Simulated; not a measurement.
**ThSiO4 (I4_1/amd): O_i (4-fold void), q = +1**

How does the lattice of ThSiO4 (I4_1/amd) respond to O_i (4-fold void) at charge +1, and which states lie at the filling edge? The model is a cell of 48 host atoms with 1 O put in.

Calculated with an electronic-structure code; plane-wave PAW DFT, PBEsol; relaxation and single points of a defect supercell at fixed charge in a uniform background.

## Step 1: Set-up

The cell holds 49 atoms: 8 Th, 8 Si and 33 O. Cell: a = 9.515 Å, b = 9.515 Å, c = 10.083 Å, α = 58.0°, β = 58.0°, γ = 64.0°. It derives from ThSiO4 (space group I4_1/amd). Nearest the centre at fractional (0.537, 0.588, 0.713): O49 at 0.00 Å, O26 at 2.00 Å, O35 at 2.00 Å, O18 at 2.01 Å, O39 at 2.01 Å, Th3 at 2.41 Å, Th6 at 2.41 Å, O47 at 2.88 Å. The cell carries charge +1.

Screening for the image-charge correction: ε∞ = (3.70, 3.70, 3.93), ε0 = (13.47, 13.47, 11.97), from a response run on this crystal (DFPT, PBEsol) at that run's own cell.

The cell's shortest repeat is 9.5 Å.

The total moment is held at 1 μB.

## Step 2: Relaxing the atoms, PBEsol

Random displacements of about 0.05 Å break the site symmetry at the start, so that the relaxation can reach a distorted minimum if there is one. Forces are taken at one point at (¼, ¼, ¼). The cell holds 1 electron fewer than the neutral one, with a uniform background that keeps it neutral on the whole. The electron count is odd, so at least one spin is unpaired; this run locks the moment at 1 μB.

Input file qp1_M1.relax/input.yaml:

```yaml
crystal:
  lattice:
    - [0.0, 7.12975487, 6.30160584]
    - [7.12975487, 0.0, 6.30160584]
    - [7.12975487, 7.12975487, 0.0]
  atoms:
    - { symbol: Th, position: [0.0, 0.0, 0.5] }
    - { symbol: Th, position: [0.25, 0.25, 0.75] }
    - { symbol: Th, position: [0.5, 0.5, 0.0] }
    - { symbol: Th, position: [0.75, 0.75, 0.25] }
    - { symbol: Th, position: [0.125, 0.625, 0.375] }
    - { symbol: Th, position: [0.375, 0.875, 0.625] }
    - { symbol: Th, position: [0.625, 0.125, 0.875] }
    - { symbol: Th, position: [0.875, 0.375, 0.125] }
    - { symbol: Si, position: [0.0, 0.0, 0.0] }
    - { symbol: Si, position: [0.25, 0.25, 0.25] }
    - { symbol: Si, position: [0.5, 0.5, 0.5] }
    - { symbol: Si, position: [0.75, 0.75, 0.75] }
    - { symbol: Si, position: [0.125, 0.625, 0.875] }
    - { symbol: Si, position: [0.375, 0.875, 0.125] }
    - { symbol: Si, position: [0.625, 0.125, 0.375] }
    - { symbol: Si, position: [0.875, 0.375, 0.625] }
    - { symbol: O, position: [0.24484005, 0.42207044, 0.25515995] }
    - { symbol: O, position: [0.49484005, 0.67207044, 0.50515995] }
    - { symbol: O, position: [0.74484005, 0.92207044, 0.75515995] }
    - { symbol: O, position: [0.99484005, 0.17207044, 0.00515995] }
    - { symbol: O, position: [0.11984005, 0.79707044, 0.70292956] }
    - { symbol: O, position: [0.36984005, 0.04707044, 0.95292956] }
    - { symbol: O, position: [0.61984005, 0.29707044, 0.20292956] }
    - { symbol: O, position: [0.86984005, 0.54707044, 0.45292956] }
    - { symbol: O, position: [0.04707044, 0.36984005, 0.63015995] }
    - { symbol: O, position: [0.29707044, 0.61984005, 0.88015995] }
    - { symbol: O, position: [0.54707044, 0.86984005, 0.13015995] }
    - { symbol: O, position: [0.79707044, 0.11984005, 0.38015995] }
    - { symbol: O, position: [0.17207044, 0.99484005, 0.82792956] }
    - { symbol: O, position: [0.42207044, 0.24484005, 0.07792956] }
    - { symbol: O, position: [0.67207044, 0.49484005, 0.32792956] }
    - { symbol: O, position: [0.92207044, 0.74484005, 0.57792956] }
    - { symbol: O, position: [0.07792956, 0.25515995, 0.24484005] }
    - { symbol: O, position: [0.32792956, 0.50515995, 0.49484005] }
    - { symbol: O, position: [0.57792956, 0.75515995, 0.74484005] }
    - { symbol: O, position: [0.82792956, 0.00515995, 0.99484005] }
    - { symbol: O, position: [0.20292956, 0.88015995, 0.29707044] }
    - { symbol: O, position: [0.45292956, 0.13015995, 0.54707044] }
    - { symbol: O, position: [0.70292956, 0.38015995, 0.79707044] }
    - { symbol: O, position: [0.95292956, 0.63015995, 0.04707044] }
    - { symbol: O, position: [0.13015995, 0.45292956, 0.86984005] }
    - { symbol: O, position: [0.38015995, 0.70292956, 0.11984005] }
    - { symbol: O, position: [0.63015995, 0.95292956, 0.36984005] }
    - { symbol: O, position: [0.88015995, 0.20292956, 0.61984005] }
    - { symbol: O, position: [0.00515995, 0.82792956, 0.17207044] }
    - { symbol: O, position: [0.25515995, 0.07792956, 0.42207044] }
    - { symbol: O, position: [0.50515995, 0.32792956, 0.67207044] }
    - { symbol: O, position: [0.75515995, 0.57792956, 0.92207044] }
  supercell: [1, 1, 1]
  defects: [{ interstitial: { symbol: O, position: [0.5367, 0.5883, 0.7133] } }]
total_charge: 1
basis:
  ecutwfc: 420
  xc_grid: 2
hamiltonian:
  xc: pbesol
kpoints:
  mp_grid: { grid: [1, 1, 1], shift: [0.25, 0.25, 0.25] }
magnetization:
  spin_polarized: true
  initial_magnetization: 1
  spin_locking: { lock_magnetization: hard }
scf:
  occupations: { method: fixed }
  max_iter: 60
output:
  forces: true
  charged_corrections: { epsilon: [3.7, 3.7, 3.93], static_epsilon: [13.47, 13.47, 11.97] }
relax:
  f_tol: 0.02
  max_steps: 80
  random_displacement: { amplitude: 0.05, seed: 3088 }
checkpoint:
  write: "../qp1_M1.relax.run"
  compress: false
  write_wavefunctions: true
  write_every: 100000
```

The run is started by

```
$ dft run input.yaml --threads 4 --pin off --max-ram 7536MiB --backend cpu --events-out ev --progress --plain --runs-dir out
```

Numbers of over 12 decimals in the logs are rounded to 6 here.

The log of the run:

```text
[... repeated set-up lines and file paths are left out, and long positions are rounded to six places ...]
Engine: dft, aarch64-unknown-linux-gnu
Pseudopotentials: kind: paw
Pseudopotential: Th, paw, valence charge 12, recommended cutoff 420 eV (normal), Th.paw
Pseudopotential: Si, paw, valence charge 4, recommended cutoff 420 eV (normal), Si.paw
Pseudopotential: O, paw, valence charge 6, recommended cutoff 420 eV (normal), O.paw
Functional definition: PBEsol
  exchange = pbesol_x
  correlation = pbesol_c
Crystal: 49 atoms, lattice volume = 640.664 Å³
Basis set: ecut = 420 eV, 12505 PW (Γ), exchange–correlation on 128×128×144 points (8 copies of the dense FFT grid, shifted against one another)
Bands: 212, of which v1, the nominal top of the filled ones, is band 163 counted from 1 (162 counted from 0)
Symmetry: 1 space group operations
k-points: 1
Non-local potential: Th, projectors of the file, l = 0: 3, l = 1: 2, l = 2: 2, l = 3: 3
Non-local potential: Si, projectors of the file, l = 0: 2, l = 1: 2, l = 2: 2
Non-local potential: O, projectors of the file, l = 0: 2, l = 1: 2, l = 2: 1
PAW form: soft (Blöchl's): semilocal exchange-correlation on the pseudo side does not see the compensation charge
PAW frozen core: Th, regenerated for the run's functional, and the local potential with it (the file was generated under x = pbe(κ = 0.804, μ = 0.219515), c = pbe(β = 0.066725))
PAW frozen core: Si, regenerated for the run's functional, and the local potential with it (the file was generated under x = pbe(κ = 0.804, μ = 0.219515), c = pbe(β = 0.066725))
PAW frozen core: O, regenerated for the run's functional, and the local potential with it (the file was generated under x = pbe(κ = 0.804, μ = 0.219515), c = pbe(β = 0.066725))
PAW one-centre angular grid: Th, 590 points (default); XC on 64 Gauss nodes
PAW one-centre angular grid: Si, 110 points (default); XC on 64 Gauss nodes
PAW one-centre angular grid: O, 110 points (default); XC on 64 Gauss nodes
Initial density: superposition of atomic densities (chi_scale 0.1, normalization cell, long waves kept (reshape's long-wave potential 0.10 eV rms))
Starting moments: Σ|m| = 1 μB on 49 of 49 sites
Initial wavefunctions: pseudopotential atomic-orbital guess
Functional: x = pbesol(κ = 0.804, μ = 0.123457), c = pbesol(β = 0.046)
SCF iter   1: F=—  HF=-128029.471126 eV  |F-HF|=—  |Δ(HF+E_count)|=         —  Δρ=4.71e-2 (↑4.00e-2 ↓4.71e-2)  dr2=7.61e1  dr2_m=4.96e-1  M=1.000 μB ∫|m|=1.057 μB  β_m=0.30  ethr=3.10e-3  ⟨swp⟩=4.0  Hψ=1370  notcnv=0  defer=82
preconditioner: auto → Resta (q_TF=auto, 2.437 Å⁻¹)  ε∞=5.7  [insulator: Δε(μ)=0.586 eV  Ē_g=11.943 eV  n_scr=160 (ndim 8)  ℏωp=25.8 eV  f_vac=0.000  ε∞_Penn≈5.7]
spin=Collinear: Resta preconditioning applied to the charge; magnetization (m = ρ↑ − ρ↓) channel mixes plain (no charge-response kernel on spin).
SCF iter   2: F=—  HF=-128017.512319 eV  |F-HF|=—  |Δ(HF+E_count)|=    1.20e1  Δρ=2.61e-2 (↑2.61e-2 ↓2.60e-2)  dr2=2.63e1  dr2_m=2.42e-1  M=1.000 μB ∫|m|=1.053 μB  β_m=0.43  ethr=3.10e-3  ⟨swp⟩=4.0  Hψ=777  notcnv=0  defer=88
SCF iter   3: F=—  HF=-128012.094674 eV  |F-HF|=—  |Δ(HF+E_count)|=    5.42e0  Δρ=1.91e-2 (↑1.54e-2 ↓1.91e-2)  dr2=9.27e0  dr2_m=1.60e-1  M=1.000 μB ∫|m|=1.068 μB  β_m=0.44  ethr=3.10e-3  ⟨swp⟩=4.0  Hψ=737  notcnv=0  defer=93
SCF iter   4: F=—  HF=-128010.605930 eV  |F-HF|=—  |Δ(HF+E_count)|=    1.49e0  Δρ=1.98e-2 (↑1.98e-2 ↓6.78e-3)  dr2=4.33e0  dr2_m=4.08e-1  M=1.000 μB ∫|m|=2.396 μB  β_m=0.55  ethr=2.85e-3  ⟨swp⟩=4.0  Hψ=598  notcnv=0  defer=94
SCF iter   5: F=—  HF=-128010.859788 eV  |F-HF|=—  |Δ(HF+E_count)|=   2.54e-1  Δρ=1.22e-2 (↑1.22e-2 ↓7.82e-3)  dr2=2.89e0  dr2_m=6.47e-2  M=1.000 μB ∫|m|=1.194 μB  β_m=0.46  ethr=1.33e-3  ⟨swp⟩=4.0  Hψ=658  notcnv=0  defer=95
SCF iter   6: F=—  HF=-128010.582961 eV  |F-HF|=—  |Δ(HF+E_count)|=   2.77e-1  Δρ=9.40e-3 (↑9.40e-3 ↓3.71e-3)  dr2=1.12e0  dr2_m=7.46e-2  M=1.000 μB ∫|m|=1.277 μB  β_m=0.47  ethr=8.89e-4  ⟨swp⟩=2.5  Hψ=490  notcnv=0  defer=95
SCF iter   7: F=—  HF=-128010.523797 eV  |F-HF|=—  |Δ(HF+E_count)|=   5.92e-2  Δρ=6.25e-3 (↑6.25e-3 ↓4.88e-3)  dr2=7.48e-1  dr2_m=2.84e-2  M=1.000 μB ∫|m|=1.283 μB  β_m=0.46  ethr=3.44e-4  ⟨swp⟩=2.5  Hψ=393  notcnv=0  defer=95
SCF iter   8: F=—  HF=-128010.502829 eV  |F-HF|=—  |Δ(HF+E_count)|=   2.10e-2  Δρ=3.73e-3 (↑3.73e-3 ↓2.74e-3)  dr2=4.08e-2  dr2_m=5.53e-2  M=1.000 μB ∫|m|=1.551 μB  β_m=0.73  ethr=2.30e-4  ⟨swp⟩=2.5  Hψ=393  notcnv=0  defer=95
SCF iter   9: F=—  HF=-128010.557128 eV  |F-HF|=—  |Δ(HF+E_count)|=   5.43e-2  Δρ=6.84e-3 (↑6.84e-3 ↓2.56e-3)  dr2=1.80e-1  dr2_m=1.10e-1  M=1.000 μB ∫|m|=1.821 μB  β_m=0.59  ethr=1.26e-5  ⟨swp⟩=3.5  Hψ=651  notcnv=0  defer=95
SCF iter  10: F=—  HF=-128010.636548 eV  |F-HF|=—  |Δ(HF+E_count)|=   7.94e-2  Δρ=6.05e-3 (↑6.05e-3 ↓2.76e-3)  dr2=3.88e-1  dr2_m=3.27e-2  M=1.000 μB ∫|m|=1.947 μB  β_m=0.37  ethr=1.26e-5  ⟨swp⟩=4.5  Hψ=654  notcnv=0  defer=95
SCF iter  11: F=—  HF=-128010.621337 eV  |F-HF|=—  |Δ(HF+E_count)|=   1.52e-2  Δρ=1.73e-3 (↑1.73e-3 ↓1.59e-3)  dr2=3.27e-2  dr2_m=3.64e-3  M=1.000 μB ∫|m|=2.082 μB  β_m=0.46  ethr=1.26e-5  ⟨swp⟩=3.5  Hψ=707  notcnv=0  defer=95
SCF iter  12: F=—  HF=-128010.616318 eV  |F-HF|=—  |Δ(HF+E_count)|=   5.02e-3  Δρ=1.35e-3 (↑1.35e-3 ↓1.19e-3)  dr2=7.59e-3  dr2_m=4.83e-3  M=1.000 μB ∫|m|=2.106 μB  β_m=0.60  ethr=1.01e-5  ⟨swp⟩=3.5  Hψ=706  notcnv=0  defer=95
SCF iter  13: F=—  HF=-128010.618358 eV  |F-HF|=—  |Δ(HF+E_count)|=   2.04e-3  Δρ=8.56e-4 (↑8.56e-4 ↓4.85e-4)  dr2=2.16e-3  dr2_m=2.15e-3  M=1.000 μB ∫|m|=2.072 μB  β_m=0.80  ethr=2.34e-6  ⟨swp⟩=2.5  Hψ=738  notcnv=0  defer=95
SCF iter  14: F=—  HF=-128010.620696 eV  |F-HF|=—  |Δ(HF+E_count)|=   2.34e-3  Δρ=5.86e-4 (↑5.86e-4 ↓4.04e-4)  dr2=2.60e-3  dr2_m=8.33e-4  M=1.000 μB ∫|m|=2.083 μB  β_m=0.89  ethr=6.64e-7  ⟨swp⟩=3.0  Hψ=651  notcnv=0  defer=95
SCF iter  15: F=—  HF=-128010.620832 eV  |F-HF|=—  |Δ(HF+E_count)|=   1.36e-4  Δρ=6.83e-4 (↑6.83e-4 ↓3.10e-4)  dr2=3.59e-3  dr2_m=7.77e-4  M=1.000 μB ∫|m|=2.084 μB  β_m=0.80  ethr=6.64e-7  ⟨swp⟩=2.0  Hψ=645  notcnv=0  defer=95
SCF iter  16: F=—  HF=-128010.620888 eV  |F-HF|=—  |Δ(HF+E_count)|=   5.57e-5  Δρ=6.10e-4 (↑6.10e-4 ↓3.32e-4)  dr2=3.43e-3  dr2_m=7.45e-4  M=1.000 μB ∫|m|=2.087 μB  β_m=0.65  ethr=6.64e-7  ⟨swp⟩=2.0  Hψ=645  notcnv=0  defer=95
SCF iter  17: F=—  HF=-128010.620861 eV  |F-HF|=—  |Δ(HF+E_count)|=   2.67e-5  Δρ=2.10e-4 (↑2.10e-4 ↓1.61e-4)  dr2=3.20e-4  dr2_m=1.47e-4  M=1.000 μB ∫|m|=2.065 μB  β_m=0.77  ethr=6.64e-7  ⟨swp⟩=2.0  Hψ=646  notcnv=0  defer=95
[...]
relax step  12: F+E_penalty+E_count = -128014.79763064 eV  Δ(F+E_penalty+E_count) = -3.475e-2 eV  max|allowed force component| = 9.125e-2 eV/Å  Δτ_max = 0.0716 Å  (6 SCF iters, dr2 threshold 1.00e-4 eV, accepted)
relax step  13: F+E_penalty+E_count = -128014.79916282 eV  Δ(F+E_penalty+E_count) = -1.532e-3 eV  max|allowed force component| = 1.239e-1 eV/Å  Δτ_max = 0.0350 Å  (8 SCF iters, dr2 threshold 5.20e-7 eV, accepted)
relax step  14: F+E_penalty+E_count = -128014.80150214 eV  Δ(F+E_penalty+E_count) = -2.339e-3 eV  max|allowed force component| = 4.024e-2 eV/Å  Δτ_max = 0.0247 Å  (8 SCF iters, dr2 threshold 9.60e-7 eV, accepted)
relax step  15: F+E_penalty+E_count = -128014.80178606 eV  Δ(F+E_penalty+E_count) = -2.839e-4 eV  max|allowed force component| = 3.235e-2 eV/Å  Δτ_max = 0.0065 Å  (8 SCF iters, accepted)
SCF iter   1: F=—  HF=-128014.801118 eV  |F-HF|=—  |Δ(HF+E_count)|=         —  Δρ=1.77e-4 (↑1.64e-4 ↓1.77e-4)  dr2=1.71e-4  dr2_m=5.39e-5  M=1.000 μB ∫|m|=1.096 μB  β_m=0.30  ethr=6.08e-7  ⟨swp⟩=4.0  Hψ=851  notcnv=0  defer=95
SCF iter   2: F=—  HF=-128014.801109 eV  |F-HF|=—  |Δ(HF+E_count)|=   9.51e-6  Δρ=1.20e-4 (↑1.15e-4 ↓1.20e-4)  dr2=7.22e-5  dr2_m=2.74e-5  M=1.000 μB ∫|m|=1.096 μB  β_m=0.56  ethr=5.27e-8  ⟨swp⟩=2.0  Hψ=655  notcnv=0  defer=86
SCF iter   3: F=—  HF=-128014.801872 eV  |F-HF|=—  |Δ(HF+E_count)|=   7.64e-4  Δρ=4.70e-5 (↑3.54e-5 ↓4.70e-5)  dr2=2.65e-5  dr2_m=2.11e-6  M=1.000 μB ∫|m|=1.096 μB  β_m=0.51  ethr=2.22e-8  ⟨swp⟩=2.0  Hψ=644  notcnv=0  defer=86
SCF iter   4: F=—  HF=-128014.801869 eV  |F-HF|=—  |Δ(HF+E_count)|=   3.32e-6  Δρ=7.98e-6 (↑7.98e-6 ↓6.80e-6)  dr2=6.85e-7  dr2_m=3.96e-8  M=1.000 μB ∫|m|=1.096 μB  β_m=0.67  ethr=8.16e-9  ⟨swp⟩=2.0  Hψ=644  notcnv=0  defer=86
SCF iter   5: F=—  HF=-128014.801869 eV  |F-HF|=—  |Δ(HF+E_count)|=   1.01e-7  Δρ=4.08e-6 (↑2.95e-6 ↓4.08e-6)  dr2=3.00e-7  dr2_m=7.82e-9  M=1.000 μB ∫|m|=1.096 μB  β_m=0.62  ethr=2.11e-10  ⟨swp⟩=2.0  Hψ=647  notcnv=0  defer=86
iter 6 did not close the SCF: its close was put off for a magnetic moment that had not settled (scf_convergence_deferred on its scf_iter line)
SCF iter   6: F=-128014.801869 eV  HF=-128014.801869 eV  |F-HF|=8.29e-10  |Δ(HF+E_count)|=   1.32e-8  Δρ=1.60e-6 (↑9.36e-7 ↓1.60e-6)  dr2=3.13e-8  dr2_m=2.62e-9  M=1.000 μB ∫|m|=1.096 μB  β_m=0.66  ethr=3.08e-11  ⟨swp⟩=2.0  Hψ=1391  notcnv=0
SCF iter   7: F=-128014.801869 eV  HF=-128014.801869 eV  |F-HF|=8.73e-11  |Δ(HF+E_count)|=   8.03e-9  Δρ=5.77e-7 (↑5.48e-7 ↓5.77e-7)  dr2=7.15e-9  dr2_m=2.01e-10  M=1.000 μB ∫|m|=1.096 μB  ethr=9.62e-12  ⟨swp⟩=1.0  Hψ=1055  notcnv=0
SCF 16 converged in 7 iterations: F = -128014.801869 eV  dr2 = 7.15e-9
relax step  16: F+E_penalty+E_count = -128014.80186919 eV  Δ(F+E_penalty+E_count) = -8.313e-5 eV  max|allowed force component| = 1.400e-2 eV/Å  Δτ_max = 0.0038 Å  (7 SCF iters, accepted)
NSCF: frozen V_eff on 1 k-points
the band table was solved once a step of the walk had ended and its energy, with any forces and stress, was formed, with the checks that follow a solve (2191 applications of the Hamiltonian). They found nothing against the state; [...]
SCF converged after 7 iterations
Stability checked in part: among states of this total moment the steps that led to this state did not find it unstable. No probe was made; neither looks for a lower state of another moment (fixed_total_moment; see scf.lower_state_search)
Magnetization: 1.0000 μB (163.0000 up, 162.0000 down)
Absolute magnetization: 1.0984 μB (∫|ρ↑−ρ↓|, with the PAW one-centre terms)
Spin contamination: 0.0022 ħ² per cell (⟨S²⟩ above its minimum at these occupations)
Per-site moments (μB) at R_I (Å): [(0.000201821, 0.971759), (0.000412941, 0.968638), (-0.000386923, 0.971426), [... 46 left out ...]
Free energy (F): -128014.801869 eV
Harris-Foulkes:  -128014.801869 eV  (|F-HF|=8.73e-11)
Internal energy: -128014.801869 eV  (E = F + TS)
E sigma→0 (E₀):  -128014.801869 eV
Fermi energy:    7.684492 (↑ 7.659821, ↓ 7.684492) eV
--- Per-component energies (eV) ---
  E_band       = -375.726868
  E_kinetic    = 8001.090810
  E_local      = -15736.337530  (includes V_loc(G=0)·N_el)
  E_nonlocal   = 3052.337196
  E_hartree    = 5403.128100
  E_xc         = -5957.172393
  E_vxc        = -4916.072197  (∫ρ·V_xc dr)
  E_paw        = -104012.183688  (= ΣΔE_a)
  E_vpaw       = -1583.081249  (= ΣTr[D̂ρ^β])
  E_aug_tail   = 0.081198  (compensation charges beyond the density's cutoff)
  E_ewald      = -18768.261176
  E_core_change = 2.515615  (= ΣΔE_core)
  E_smearing   = -0.000000  (= −TS)
  E_closure    = -0.000000  (closes the sum)
  E_deformation_potential = 17.713226  (in the stress; not in F)
  Σ components = -128014.801869   (vs F -128014.801869, Δ=0.00e0)
--- Forces (eV/Å), atoms counted from 1 ---
  atom   1  Th     0.00006552     0.00048479     0.00083788
  atom   2  Th    -0.00318798    -0.00121601    -0.00033150
  atom   3  Th    -0.00208277     0.00031241     0.00015468
  [... 2 atoms left out ...]
  atom   6  Th     0.00122881    -0.00311934     0.00505388
  [... 4 atoms left out ...]
  atom  11  Si    -0.00137610     0.00135598    -0.00555870
  [... 6 atoms left out ...]
  atom  18  O     -0.00259133    -0.01260873    -0.00129384
  [... 5 atoms left out ...]
  atom  24  O     -0.00012214    -0.00060731     0.00077645
  [... 1 atom left out ...]
  atom  26  O     -0.00134150     0.00133580     0.00126862
  [... 8 atoms left out ...]
  atom  35  O      0.00033429     0.00011583     0.00052579
  [... 3 atoms left out ...]
  atom  39  O      0.00045237     0.00144818    -0.00022651
  [... 7 atoms left out ...]
  atom  47  O     -0.00015109    -0.00060240    -0.00028285
  [... 1 atom left out ...]
  atom  49  O      0.00077168     0.01399645     0.00316868
  max |Σ_I F_I| component: 3.84e-5 eV/Å
--- Charged-cell corrections in eV (Makov–Payne, q = +1.000 e, ε = [13.470, 13.470, 11.970]) ---
  F (periodic)     = -128014.801869  (uncorrected; the corrections below are reported, never added to it)
  E_corr1          = +0.186262  (monopole, q²α_M/2ε̄L, of the cell on which ε is isotropic)
  F Makov-Payne    = -128014.615607  (F + E_corr1; no measured alignment; for a localised charge, not one spread in a band: unchecked)
  no potential alignment in this run, which stands beside a crystal: run the host's input off dft write-host-input, and read the two finished runs by dft place-levels (neither reads a slab, a wire or a sheet, whose cell leaves a vacuum)
--- Band table (eV) ---
  k-point 0 ↑: bands = ["-28.8586", "-28.6671", "-28.6256", "-28.5867", [... 204 left out ...] "13.9730", "13.9942", "14.0093", "14.0195"]
  k-point 0 ↓: bands = ["-28.8591", "-28.6672", "-28.6278", "-28.5860", [... 204 left out ...] "13.9778", "13.9993", "14.0119", "14.0213"]
--- Relaxed structure (16 steps of the walk, 16 accepted, 0 SCFs on fresh bases) ---
  F+E_penalty+E_count = -128014.80186919 eV   max|allowed force component| = 1.400e-2 eV/Å
  atoms:
    - { symbol: Th, position: [-0.000352, 0.001164, 0.502026] }
    - { symbol: Th, position: [0.246196, 0.246935, 0.758214] }
    - { symbol: Th, position: [0.500172, 0.501854, 0.002637] }
    [... 2 atoms left out ...]
    - { symbol: Th, position: [0.370774, 0.885890, 0.631290] }
    [... 4 atoms left out ...]
    - { symbol: Si, position: [0.504196, 0.473267, 0.492807] }
    [... 6 atoms left out ...]
    - { symbol: O, position: [0.452187, 0.666319, 0.510703] }
    [... 5 atoms left out ...]
    - { symbol: O, position: [0.873464, 0.544265, 0.454057] }
    [... 1 atom left out ...]
    - { symbol: O, position: [0.296859, 0.623879, 0.881347] }
    [... 8 atoms left out ...]
    - { symbol: O, position: [0.573439, 0.761934, 0.753873] }
    [... 3 atoms left out ...]
    - { symbol: O, position: [0.705583, 0.378024, 0.801711] }
    [... 7 atoms left out ...]
    - { symbol: O, position: [0.507472, 0.319690, 0.670299] }
    [... 1 atom left out ...]
    - { symbol: O, position: [0.563360, 0.625953, 0.581476] }
```

Run time: 4.5 min. Hardware: 4 threads of Arm Neoverse V1, shared host; peak memory 1.8 GiB; 18 min of CPU time.

Step by step:

```tsv
step	energy less that of the first step (eV)	largest force component (eV/Å)
1	0.0000	2.8269
2	-1.0142	2.4210
3	-2.1036	0.6312
4	-2.4741	0.8761
5	-2.8787	1.5244
6	-3.3326	1.0782
7	-3.4468	3.6039
8	-3.8557	1.2179
9	-4.0736	0.6044
10	-4.1362	0.4566
11	-4.1418	0.4213
12	-4.1766	0.0913
13	-4.1781	0.1239
14	-4.1804	0.0402
15	-4.1807	0.0323
16	-4.1808	0.0140
```

The atoms that moved most (Å, from the sites as typed, ahead of the random displacement, the mean shift of all atoms taken out):

```tsv
atom	dx	dy	dz	length
O49	-0.671	-0.749	0.403	1.084
O18	-0.001	-0.264	-0.307	0.405
Si11	-0.241	-0.021	-0.144	0.282
O34	-0.195	-0.016	-0.085	0.213
Th6	0.123	0.015	0.040	0.130
O35	0.113	0.033	0.012	0.118
O47	-0.071	0.004	-0.040	0.081
O19	0.039	0.063	0.015	0.075
```

The largest force component ends at 0.0140 eV/Å, within the tolerance of 0.02 eV/Å. The energy fell by 4.18 eV, counted from the randomly displaced start.

Neighbours of O49 at the end:

```tsv
atom	distance (Å)
O18	1.389
Si11	2.420
O24	2.448
Th6	2.469
O39	2.676
Th4	2.712
O35	2.715
O26	2.726
O47	2.769
```

Among the atoms that came to bonding distance: O18–O49 1.39 Å (from 2.01).

(Part 1 of 2 ends here.)

[Logs are printed without paths, hosts, clocks, repeated set-up lines and the standing remarks that a program may print on its own settings, such as how far it seeks lower states.]

[Hosts, paths, dates, database ids (printed as entryN), source tags and the programs' standing remarks are cut or masked in the printed files.]

[A defect's name tells the site on which it was built; relaxed atoms can leave that site.]

[For some hosts the program warned that the k-mesh of the response run may be too coarse for force constants and the static dielectric constant; such warnings are not shown here.]
